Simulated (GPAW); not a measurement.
**A GW run on CaS (Oldhamite) in GPAW, with inputs changed**

Aim: change inputs of a GW run on CaS (Oldhamite) and see what moves.

Program: GPAW 26.7.0. Level of theory: LDA and many-body steps on it, plane waves. Results are calculated unless marked as measured.

This is a report of a sequence of runs, with most program output left out.

The database entry behind the starting cell differs from later determinations by our own check (0.1 to 0.3 % short, probably kX units), so it need not match the best structure at ambient conditions.

### 1. Set-up

It takes space group Fm-3m (No. 225, cubic). Conventional cell: a = 5.686 Å, b = 5.686 Å, c = 5.686 Å, α = 90.00°, β = 90.00°, γ = 90.00°. Nearest to Ca lie 6 S at 2.84 Å. Nearest to S lie 6 Ca at 2.84 Å. Farther neighbours and most contacts between anions are not listed.

As a file:

```cif
data_structure
_symmetry_space_group_name_H-M 'Fm-3m'
_symmetry_Int_Tables_number 225
_cell_length_a 5.6860
_cell_length_b 5.6860
_cell_length_c 5.6860
_cell_angle_alpha 90.000
_cell_angle_beta 90.000
_cell_angle_gamma 90.000
_cell_volume 183.83
loop_
_atom_site_label
_atom_site_type_symbol
_atom_site_symmetry_multiplicity
_atom_site_Wyckoff_symbol
_atom_site_fract_x
_atom_site_fract_y
_atom_site_fract_z
_atom_site_occupancy
Ca1 Ca 4 a 0.00000 0.00000 0.00000 1
S1 S 4 b 0.50000 0.00000 0.00000 1
```

The cell and positions come from the Crystallography Open Database and are kept as given unless a step says otherwise.

### 2. Base

This step: GPAW 26.7.0; G0W0 on LDA, plane waves, PAW.

G0W0 replaces the xc potential by the self-energy, built once from these orbitals. Only a window of levels is corrected, while the sums run over the empty bands that the input names.

Input file run.py:

```python
import json
import numpy as np
from gpaw.mpi import world
from gpaw.response.g0w0 import G0W0

gw = G0W0('full.gpw',
    filename='gw',
    kpts=[0, 5],
    bands=(6, 10),
    ecut=125,
    nbands=145,
    integrate_gamma='WS',
    ppa=True)
gw.calculate()
res = {mode: {k: v for k, v in r.items() if k != 'sigma_eskwn'}
       for mode, r in gw.all_results.items()}

if world.rank == 0:
    with open('result.json', 'w') as f:
        json.dump(res, f, default=lambda x: x.tolist())
```

Command:

```sh
$ mpirun -n 4 gpaw python run.py
```

Wall time 20 s (4 MPI ranks of Arm Neoverse V2, shared host); peak memory 1 GiB.

This step gave:

| Quantity | Value |
| --- | --- |
| G0W0 gap on the points computed | 4.126 eV |
| least direct G0W0 gap on the computed points | 5.050 eV |
| Z at the valence top | 0.7854 |
| Z at the conduction bottom | 0.8208 |
| starting gap on the mesh | 2.164 eV |
| k of the valence top | 0, 0, 0 |
| k of the conduction bottom | 0.5, 0.5, 0 |

The gap on the mesh goes from 2.16 eV to 4.13 eV, a correction of +1.96 eV.

### 3. Treatment of q = 0

Changes to run.py since step 2:

```diff
@@ -11,3 +11,3 @@
     nbands=145,
-    integrate_gamma='WS',
+    integrate_gamma='1BZ',
     ppa=True)
```

Command:

```sh
$ mpirun -n 4 gpaw python run.py
```

Elapsed: 2.5 min, on 4 MPI ranks; peak memory 1.1 GiB; 10 min of CPU time.

Numbers from this step:

```
G0W0 gap on the points computed              : 4.169 eV
least direct G0W0 gap on the computed points : 5.098 eV
Z at the valence top                         : 0.7861
Z at the conduction bottom                   : 0.8218
starting gap on the mesh                     : 2.164 eV
k of the valence top                         : 0, 0, 0
k of the conduction bottom                   : 0.5, 0.5, 0
```

Against G0W0 in GPAW (4×4×4 mesh, 145 bands, screening to 125 eV, Godby-Needs plasmon pole), the gap moves by +0.042 eV.

### 4. Fewer bands

Changes to run.py since step 3:

```diff
@@ -10,4 +10,4 @@
     ecut=125,
-    nbands=145,
-    integrate_gamma='1BZ',
+    nbands=12,
+    integrate_gamma='WS',
     ppa=True)
```

Command:

```sh
$ mpirun -n 4 gpaw python run.py
```

Wall time 5.5 s (4 MPI ranks); peak memory 0.91 GiB.

Numbers from this step:

- G0W0 gap on the points computed: 4.718 eV
- least direct G0W0 gap on the computed points: 5.787 eV
- Z at the valence top: 0.8234
- Z at the conduction bottom: 0.8330
- starting gap on the mesh: 2.164 eV
- k of the valence top: 0, 0, 0
- k of the conduction bottom: 0.5, 0.5, 0

### 5. Fit frequency of the plasmon pole

Changes to run.py since step 4:

```diff
@@ -10,5 +10,6 @@
     ecut=125,
-    nbands=12,
+    nbands=145,
     integrate_gamma='WS',
-    ppa=True)
+    ppa=True,
+    E0=50.0)
 gw.calculate()
```

Command:

```sh
$ mpirun -n 4 gpaw python run.py
```

Run time: 28 s. Hardware: 4 MPI ranks; peak memory 1 GiB; 1.9 min of CPU time.

Numbers from this step:

| Quantity | Value |
| --- | --- |
| G0W0 gap on the points computed | 4.180 eV |
| least direct G0W0 gap on the computed points | 5.111 eV |
| starting gap on the mesh | 2.164 eV |
| k of the valence top | 0, 0, 0 |
| k of the conduction bottom | 0.5, 0.5, 0 |

Against G0W0 in GPAW (4×4×4 mesh, 145 bands, screening to 125 eV, Godby-Needs plasmon pole), the gap moves by +0.054 eV.

### 6. No empty band in the sums

Changes to run.py since step 5:

```diff
@@ -10,6 +10,5 @@
     ecut=125,
-    nbands=145,
+    nbands=8,
     integrate_gamma='WS',
-    ppa=True,
-    E0=50.0)
+    ppa=True)
 gw.calculate()
```

Command:

```sh
$ mpirun -n 4 gpaw python run.py
```

Elapsed: 5.1 s, on 4 MPI ranks; peak memory 0.91 GiB; 20 s of CPU time.

The run ended normally, though the input holds a fault or crude settings.

The fault put into this input: no empty band in the sums.

### 7. Correction for sheets without truncation

Changes to run.py since step 6:

```diff
@@ -10,5 +10,6 @@
     ecut=125,
-    nbands=8,
-    integrate_gamma='WS',
-    ppa=True)
+    nbands=145,
+    integrate_gamma='sphere',
+    ppa=True,
+    q0_correction=True)
 gw.calculate()
```

Command:

```sh
$ mpirun -n 4 gpaw python run.py
```

Elapsed: 12 s, on 4 MPI ranks; peak memory 0.54 GiB.

The run stopped with an error after 12 s.

The fault put into this input: correction for sheets without truncation.

### 8. Side by side

Times are wall times on 4 MPI ranks of Arm Neoverse V2, shared host, good to a factor of about two.

```tsv
run	mesh	bands	screening cutoff (eV)	DFT gap (eV)	gap on the mesh (eV)	direct (eV)	time
base	4×4×4	145	125	2.164	4.126	5.050	20 s
treatment of q = 0	4×4×4	145	125	2.164	4.169	5.098	2.5 min
fewer bands	4×4×4	12	125	2.164	4.718	5.787	5.5 s
fit frequency of the plasmon pole	4×4×4	145	125	2.164	4.180	5.111	28 s
```

### 9. Outcome

* base: 4.126 eV
* treatment of q = 0: 4.169 eV
* fewer bands: 4.718 eV
* fit frequency of the plasmon pole: 4.180 eV
* known limits: not at the basis limit; coarse k mesh

Treatment of q = 0: +0.042 eV against base (keys changed: integrate_gamma). Fewer bands: +0.592 eV against base (keys changed: nbands). Fit frequency of the plasmon pole: +0.054 eV against base (keys changed: E0). Bands and cutoff are finite, so the gap is not at the basis limit. The miss can reach some tenths of an eV and take either sign; the mesh is an error of its own. These stock PAW sets were not made for GW. In the G0W0 runs levels were corrected at 2 k points alone, so a gap called «on the mesh» is the least over those, and an edge elsewhere would be missed. The 4×4×4 mesh is coarse for this cell, which bears on the long-range parts of exchange and screening.

[Paths, hosts, dates, memory and timing lines, banners, echoed tables and standing remarks are left out of the program output.]

[Logs are printed without paths, hosts, clocks, repeated set-up lines and the standing remarks that a program may print on its own settings, such as how far it seeks lower states.]

[Runs of the session that timed out or met a known fault of the program may be left out.]

[Hosts, paths, dates, database ids (printed as entryN), source tags and the programs' standing remarks are cut or masked in the printed files.]
